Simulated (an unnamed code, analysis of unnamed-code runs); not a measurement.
# V_H in MgH2 (P4_2/mnm), charge 0, part 2 of 2

Aim: the structure, spin and electronic states of V_H in MgH2 (P4_2/mnm) with charge 0. The model is a cell of 144 host atoms with 1 H taken out.

unnamed code; plane-wave PAW DFT, PBEsol; relaxation and single points of a defect supercell.

So far: Set-up; Relaxation, PBEsol.

## 3. Levels and charges at this geometry

Level of this step: plane-wave PAW DFT, PBEsol; single point of a neutral defect supercell on the structure relaxed with PBEsol (unnamed code).

This run also reports how far each state near the gap is spread, and the spin density at the nuclei.

Contents of q0_M1.point/input.yaml:

```yaml
crystal:
  checkpoint: "../q0_M1.relax_smeared.run"
  host: checkpoint
basis:
  ecutwfc: 420
  xc_grid: 2
hamiltonian:
  xc: pbesol
kpoints:
  mp_grid: { grid: [1, 1, 1] }
magnetization:
  spin_polarized: true
  initial_magnetization: 1
  spin_locking: { lock_magnetization: hard }
scf:
  occupations: { method: fermi_dirac, width: 0.01 }
  max_iter: 60
output:
  forces: true
  eigenvalues: true
  charged_corrections:
    epsilon: [4.16, 4.16, 4.21]
    static_epsilon: [11.89, 11.89, 8.5]
    defect_position: [0.472772, 0.518152, 0.625]
  eigenstates: { localisation: true }
  populations: true
  efg: {}
  band_densities: [{ bands: [v1, v1] }, { bands: [c1, c1] }]
  write_density: true
  write_potential: true
  volumetric_format: npy
  elf: true
checkpoint:
  read: "../q0_M1.relax_smeared.run"
  write: "../q0_M1.point.run"
  compress: false
  write_wavefunctions: false
  write_every: 100000
```

Run with:

```bash
$ dft run input.yaml --threads 4 --pin off --max-ram 7536MiB --backend cpu --events-out ev --progress --plain --runs-dir out
```

Numbers of over 12 decimals in the logs are rounded to 6 here.

The program printed:

```text
[...]
crystal.checkpoint: the structure is that of <dir>, a `relax` run, at its step 5: its result, under pbesol at a charge of 0 e; 143 atoms read, 0 with a starting moment; crystal.structure_sha256 for this input is
[...]
Crystal: 143 atoms, lattice volume = 1446.977 Å³
Basis set: ecut = 420 eV, 28237 PW (Γ), exchange–correlation on 150×240×180 points (8 copies of the dense FFT grid, shifted against one another)
Bands: 431, of which v1, the nominal top of the filled ones, is band 288 counted from 1 (287 counted from 0)
Symmetry: 1 space group operations
[...]
k-points: 1
[...]
Starting moments: Σ|m| = 1 μB on 143 of 143 sites; this step starts from the density that it was given
[...]
SCF iter   1: F=—  HF=-93289.908483 eV  |F-HF|=—  |Δ(HF+E_count)|=         —  Δρ=3.24e-7 (↑3.17e-7 ↓3.24e-7)  dr2=4.85e-9  dr2_m=1.67e-11  M=1.000 μB ∫|m|=1.051 μB  β_m=0.30  ethr=2.67e-12  ⟨swp⟩=5.0  Hψ=2018  notcnv=0
[...]
SCF iter   2: F=-93289.908483 eV  HF=-93289.908483 eV  |F-HF|=1.40e-9  |Δ(HF+E_count)|=   1.00e-9  Δρ=2.39e-7 (↑2.34e-7 ↓2.39e-7)  dr2=2.73e-9  dr2_m=1.00e-11  M=1.000 μB ∫|m|=1.051 μB  ethr=1.00e-12  ⟨swp⟩=5.0  Hψ=2786  notcnv=0
SCF 1 converged in 2 iterations: F = -93289.908483 eV  dr2 = 2.73e-9
[...]
SCF converged after 2 iterations
Magnetization: 1.0000 μB (288.0000 up, 287.0000 down)
Absolute magnetization: 1.0508 μB (∫|ρ↑−ρ↓|, with the PAW one-centre terms)
[...]
Per-site moments (μB) at R_I (Å): [(0.000114717, 0.795015), (7.041856643210307e-5, 0.795461), (1.531065611508294e-5, 0.795392), [... 140 left out ...]
Free energy (F): -93289.908483 eV
[...]
Internal energy: -93289.908483 eV  (E = F + TS)
E sigma→0 (E₀):  -93289.908483 eV
Fermi energy:    4.686802 (↑ 4.895402, ↓ 3.594080) eV
[...]
--- Forces (eV/Å), atoms counted from 1 ---
  atom   1  Mg     0.00683943     0.00116593     0.00232975
  atom   2  Mg    -0.00025868    -0.00291537     0.00111223
  [... 37 atoms left out ...]
  atom  40  Mg     0.00399830     0.00012509    -0.00077441
  [... 1 atom left out ...]
  atom  42  H      0.00010126     0.00003426     0.00188233
  [... 4 atoms left out ...]
  atom  47  H      0.00094000    -0.00177119    -0.00091116
  [... 57 atoms left out ...]
  atom 105  H      0.00221396     0.00182944    -0.00235920
  [... 2 atoms left out ...]
  atom 108  Mg     0.00167864    -0.00083766     0.00033315
  [... 3 atoms left out ...]
  atom 112  H      0.00135985    -0.00092237     0.00127497
  atom 113  H     -0.00080927    -0.00232390    -0.00293732
  [... 2 atoms left out ...]
  atom 116  H      0.00261080    -0.00104056     0.00218081
  [... 7 atoms left out ...]
  atom 124  H     -0.00169619     0.00211328    -0.00092903
  [... 9 atoms left out ...]
  atom 134  Mg    -0.00018609     0.00123472    -0.00140075
  [... 9 atoms left out ...]
  max |Σ_I F_I| component: 1.37e-5 eV/Å
--- PAW observables at the nuclei: V_zz in 10²¹ V/m², potentials from the cell's mean, atoms counted from 1 ---
  [... 78 lines on atoms farther from the defect left out ...]
  atom  40  Mg V_zz =    +0.904904   η = 0.2072   by run symmetry: allowed
            electrostatic potential = -1096.998198 V   contact ρ = 7763.219279 e/Å³   contact ρ_s (e/Å³): all electrons +0.806640, valence +0.801457
  [... 2 lines on atoms farther from the defect left out ...]
  atom  42  H  V_zz =    -0.543084   η = 0.6103   by run symmetry: allowed
[...]
atom  47  H  V_zz =    -0.521273   η = 0.3603   by run symmetry: allowed
[...]
atom 105  H  V_zz =    -0.549877   η = 0.6062   by run symmetry: allowed
[...]
atom 108  Mg V_zz =    -0.842763   η = 0.4437   by run symmetry: allowed
[...]
atom 112  H  V_zz =    -0.549490   η = 0.6055   by run symmetry: allowed
[...]
atom 113  H  V_zz =    -0.550342   η = 0.6033   by run symmetry: allowed
[...]
atom 116  H  V_zz =    -0.549371   η = 0.6086   by run symmetry: allowed
[...]
atom 124  H  V_zz =    -0.543424   η = 0.6041   by run symmetry: allowed
[...]
atom 134  Mg V_zz =    +0.927579   η = 0.1974   by run symmetry: allowed
[...]
--- Band table (eV) ---
[...]
--- Löwdin populations: 143 sites ---
  site symbol       q [e]    m [muB]
     0     Mg      8.5638     0.0003
     1     Mg      8.5637     0.0002
  [... 37 atoms left out ...]
    39     Mg      8.6805     0.1315
  [... 1 atom left out ...]
    41      H      1.6703     0.0106
  [... 4 atoms left out ...]
    46      H      1.6666     0.0329
  [... 57 atoms left out ...]
   104      H      1.6714     0.0103
  [... 2 atoms left out ...]
   107     Mg      8.6967     0.1611
  [... 3 atoms left out ...]
   111      H      1.6710     0.0123
   112      H      1.6715     0.0099
  [... 2 atoms left out ...]
   115      H      1.6709     0.0115
  [... 7 atoms left out ...]
   123      H      1.6704     0.0116
  [... 9 atoms left out ...]
   133     Mg      8.6847     0.1311
  [... 9 atoms left out ...]
  spilling = 0.007632 (of n_electrons = 575.000000)
--- Band densities, each state counted as filled ---
  window                                       electrons  max residual (eV)  cut levels
  bands: [v1, v1]                    1.000000 + 1.000000             2.5e-5           0
  bands: [c1, c1]                    1.000000 + 1.000000             4.1e-6           0
```

Run time: 18 s. Hardware: 4 threads of Intel Xeon 6975P-C (Granite Rapids), shared host; peak memory 3.5 GiB; 69 s of CPU time.

States next to the filling edge at the first k-point, on the run's own zero (eigenstates.tsv). The participation number counts the atoms that a state is spread over, of 143; bands count from 0.

```
spin  band  energy (eV)  occupation  participation  largest share on  share
down   281        1.677        1.00           48.4                H6   0.05
down   282        1.678        1.00           42.4                H9   0.05
down   283        1.680        1.00           73.0               H57   0.03
down   284        1.683        1.00           41.2              H105   0.05
down   285        1.923        1.00           67.2              H130   0.04
down   286        1.961        1.00           74.5              H106   0.02
down   287        5.226        0.00           17.4             Mg108   0.13
down   288        5.670        0.00          113.3              Mg74   0.01
down   289        5.678        0.00          110.0             Mg108   0.02
down   290        5.872        0.00          129.7              H128   0.01
down   291        5.875        0.00          128.5              H139   0.01
  up   282        1.671        1.00           42.0              H101   0.06
  up   283        1.673        1.00           47.6               H10   0.05
  up   284        1.675        1.00           39.3               H22   0.05
  up   285        1.916        1.00           66.2              H130   0.04
  up   286        1.956        1.00           74.3               H71   0.02
  up   287        4.147        1.00           12.4             Mg108   0.16
  up   288        5.649        0.00          113.2              Mg40   0.02
  up   289        5.653        0.00          112.9             Mg108   0.02
  up   290        5.851        0.00          133.3              H113   0.01
  up   291        5.851        0.00          133.3               H45   0.01
  up   292        6.298        0.00          118.3               H95   0.01
```

Under PBEsol at the zone centre alone, the highest filled state is spin up, spread over 12 of 143 atoms, and the lowest empty one, 1.08 eV above it, is spin down, spread over 17 of 143 atoms.

Valence electrons by atom (Löwdin), nearest atoms first, with the excess over far atoms of the same element, which can also hold differences between inequivalent host sites (the log counts sites from 0):

```
 atom  distance from the centre (Å)  electrons  excess
Mg108                          1.91      8.697   0.132
 Mg40                          1.96      8.681   0.116
Mg134                          1.96      8.685   0.120
  H47                          2.44      1.667  -0.008
 H116                          2.72      1.671  -0.004
 H105                          2.72      1.671  -0.004
  H42                          2.73      1.670  -0.005
 H113                          2.73      1.672  -0.003
```

The atoms' spheres hold 0.18 of the 1 μB, none over 0.02 μB.

Contact couplings A = (2/3) μ0 ge μB gN μN ρs / (2S h), for each element's most abundant magnetic isotope:

```
 atom  isotope  distance from the centre (Å)  contact spin density (e/Å³)  A (MHz)
Mg108     25Mg                          1.91                        0.891    -36.1
 Mg40     25Mg                          1.96                        0.807    -32.7
Mg134     25Mg                          1.96                        0.794    -32.2
  H47       1H                          2.44                       0.0344     22.8
 H112       1H                          2.73                       0.0241     15.9
 H116       1H                          2.72                       0.0214     14.2
 H124       1H                          2.73                       0.0208     13.8
  H36       1H                          6.79                       0.0197     13.0
  H45       1H                          2.74                       0.0196     13.0
 H140       1H                          2.74                       0.0195     12.9
```

Spin density in the ab plane at fractional z = 0.625, through the centre, with atoms of Mg and H within 0.45 Å of it.

Values in e/Å³, 13 rows by 16 columns, each cell a mean:
```
0.000 0.000 0.000 0.000 0.000 0.000 0.000 0.000 0.000 0.000 0.000 0.000 0.000 0.000 0.000 0.000
0.000 0.000 0.000 0.000 0.000 0.000 0.000 0.000 0.000 0.000 0.000 0.000 0.000 0.000 0.000 0.000
0.000 0.000 0.000 0.000 0.000 0.000 0.000 0.000 0.000 0.000 0.000 0.000 0.000 0.000 0.000 0.000
0.000 0.001 0.002 0.006 0.005 0.001 0.001 0.003 0.005 0.002 0.001 0.000 0.000 0.000 0.000 0.000
0.000 0.000 0.003 0.009 0.012 0.000 0.003 0.004 0.003 0.001 0.001 0.000 0.000 0.000 0.001 0.001
0.000 0.000 0.001 0.001 0.000 0.016 0.047 0.056 0.036 0.012 0.001 0.000 0.001 0.000 0.000 0.001
0.000 0.000 0.003 0.005 0.001 0.012 0.042 0.066 0.066 0.034 0.006 0.000 0.005 0.002 0.000 0.000
0.000 0.000 0.001 0.002 0.001 0.000 0.005 0.012 0.017 0.006 0.005 0.000 0.001 0.001 0.000 0.000
0.000 0.000 0.000 0.000 0.001 0.000 0.000 0.002 0.004 0.001 0.000 0.000 0.001 0.000 0.000 0.000
0.000 0.000 0.000 0.000 0.001 0.000 0.000 0.001 0.002 0.001 0.000 0.000 0.001 0.001 0.000 0.000
0.000 0.000 0.000 0.000 0.000 0.000 0.000 0.000 0.000 0.000 0.000 0.000 0.000 0.000 0.000 0.000
0.000 0.000 0.000 0.000 0.000 0.000 0.000 0.000 0.000 0.000 0.000 0.000 0.000 0.000 0.000 0.000
0.000 0.000 0.000 0.000 0.000 0.000 0.000 0.000 0.000 0.000 0.000 0.000 0.000 0.000 0.000 0.000
```
Columns run along a (10.8 Å), rows up along b (16.2 Å). Atoms in or near the plane, at fractional coordinates: Mg at (0.12, 0.08), H at (0.25, 0.17), H at (0.47, 0.18), H at (0.00, 0.00), H at (0.28, 0.32), Mg at (0.12, 0.42), H at (0.25, 0.50), H at (0.00, 0.33), H at (0.28, 0.65), Mg at (0.13, 0.75), H at (0.25, 0.83), H at (0.47, 0.85), H at (0.00, 0.67), H at (0.28, 0.98) and more.

Electrostatic potential energy in the ab plane at fractional z = 0.625, through the centre, with atoms of Mg and H within 0.45 Å of it. With pseudopotentials it is smooth inside the atoms' cores, unlike the true potential.

Values in eV, 13 rows by 16 columns, each cell a mean:
```
  3   7   7   5 -12   2   2   2   3   7   7   5 -12   1   2   2
  2   7   7   4   2   2   3 -11   2   7   7   4   2   2   3 -11
 -1 -14 -11  -4   0   6   6   2  -1 -14 -12  -4   0   6   6   2
  0 -20 -34  -6   5   7   7   6   0 -20 -34  -6   5   7   7   6
 -5   5   5   4 -15   1   3   2  -5   5   5   4 -16   2   3   2
  5   7   7   6   3   3   4   4   6   7   7   6   3   2   3   0
 -1   0   2  -4  -2   4   5   6   4  -1   1  -4  -1   4   5 -10
  0 -32 -41  -5   6   7   7   6   0 -32 -41  -5   6   7   7   7
 -7   2  -1   1 -12   4   4   2  -7   3   0   1 -13   4   4   2
  5   7   7   6   1   3   3   2   5   7   7   6   1   3   3   2
  0   5   6  -1  -1   3   4 -14   0   5   6  -1  -1   3   4 -14
  0 -28 -28  -3   4   7   7   6   0 -27 -28  -3   4   7   7   6
 -7  -6 -17  -2   1   6   6   4  -7  -6 -17  -3   1   6   6   4
```
Columns run along a (10.8 Å; values clipped at the 3rd and 97th percentile), rows up along b (16.2 Å). Atoms in or near the plane, at fractional coordinates: Mg at (0.12, 0.08), H at (0.25, 0.17), H at (0.47, 0.18), H at (0.00, 0.00), H at (0.28, 0.32), Mg at (0.12, 0.42), H at (0.25, 0.50), H at (0.00, 0.33), H at (0.28, 0.65), Mg at (0.13, 0.75), H at (0.25, 0.83), H at (0.47, 0.85), H at (0.00, 0.67), H at (0.28, 0.98) and more.

Valence density in the ab plane at fractional z = 0.625, through the centre, with atoms of Mg and H within 0.45 Å of it. It is the smooth field of the valence electrons, not physical close to the nuclei.

Ten steps, logarithmic in the rise over the least value, from '0' (0 e/Å³) to '9' (16 e/Å³), each cell a mean:
```
221000134321001221000134321001
000000011111000000000011111000
100000000001122100000000001122
310001232100134310001232100134
212211232100012212211232100012
016995111000000016995111000000
114786100000001113786100000001
432111122200012432111123200012
221000134421001221000134321001
000000011211000000000011111000
100000000000000000000000001122
310001232100000000001332100134
212211232100000002211232100012
016995111000000017995111000000
114886100000011114785100000001
431111123200012431111123200012
221000134321001221000134321001
000000011211000000000011111000
100000000001122100000000001122
310001232100134310001232100134
212211232100012212211232100012
016995111000000016995111000000
114786100000001114786100000001
432111123200012432111123200012
```
Columns run along a (10.8 Å), rows up along b (16.2 Å). Atoms in or near the plane, at fractional coordinates: Mg at (0.12, 0.08), H at (0.25, 0.17), H at (0.47, 0.18), H at (0.00, 0.00), H at (0.28, 0.32), Mg at (0.12, 0.42), H at (0.25, 0.50), H at (0.00, 0.33), H at (0.28, 0.65), Mg at (0.13, 0.75), H at (0.25, 0.83), H at (0.47, 0.85), H at (0.00, 0.67), H at (0.28, 0.98) and more.

From the caveats of place-levels on the PBEsol run of this state at the zone centre alone, each cut to its opening words:

- charge 0 (1 μB): its only k-point is the zone centre, where a defect's energies can be off by tenths of an eV or more
- charge 0 (1 μB): flagged: stability check not made

## 4. What came out

* charge: 0
* total moment: 1.00 μB, locked in the input
* energy gained in the first finished relaxation of this state as set up: 0.92 eV, from the randomly displaced start
* largest displacement from the ideal sites: 0.03 Å
* atoms nearest to the centre: Mg 1.91, Mg 1.96, Mg 1.96, H 2.44, H 2.72, H 2.72, H 2.73, H 2.73, H 2.73, H 2.73, H 2.74, H 2.74 Å
* highest filled state at the first k-point: spin up, spread over 12 of 143 atoms
* lowest empty state at the first k-point: 1.08 eV above it, spin down, spread over 17 of 143 atoms
* largest contact hyperfine coupling: -36 MHz (25Mg, Mg108)

At charge 0 the cell relaxes by 0.92 eV from its start (a figure that depends in part on that start) in its first finished relaxation; after the last one (PBEsol) atoms stand up to 0.03 Å from the ideal sites; at the first k-point the highest filled state is spread over 12 of 143 atoms and the lowest empty one lies 1.08 eV above it. place-levels (PBEsol) holds charge 0 at 1 μB. The energy fell by 0.923 eV from the randomly displaced start; against the sites as typed, H47 ends farthest off, by 0.03 Å. Limits: sampling at the zone centre alone can move energies of charged and open-shell states by tenths of an eV or more in cells of this size; PBEsol makes the gap too small and tends to spread out bound carriers.

[Logs are printed without paths, hosts, clocks, repeated set-up lines and the standing remarks that a program may print on its own settings, such as how far it seeks lower states.]

[Hosts, paths, dates, database ids (printed as entryN), source tags and the programs' standing remarks are cut or masked in the printed files.]

[A defect's name tells the site on which it was built; relaxed atoms can leave that site.]

[For some hosts the program warned that the k-mesh of the response run may be too coarse for force constants and the static dielectric constant; such warnings are not shown here.]
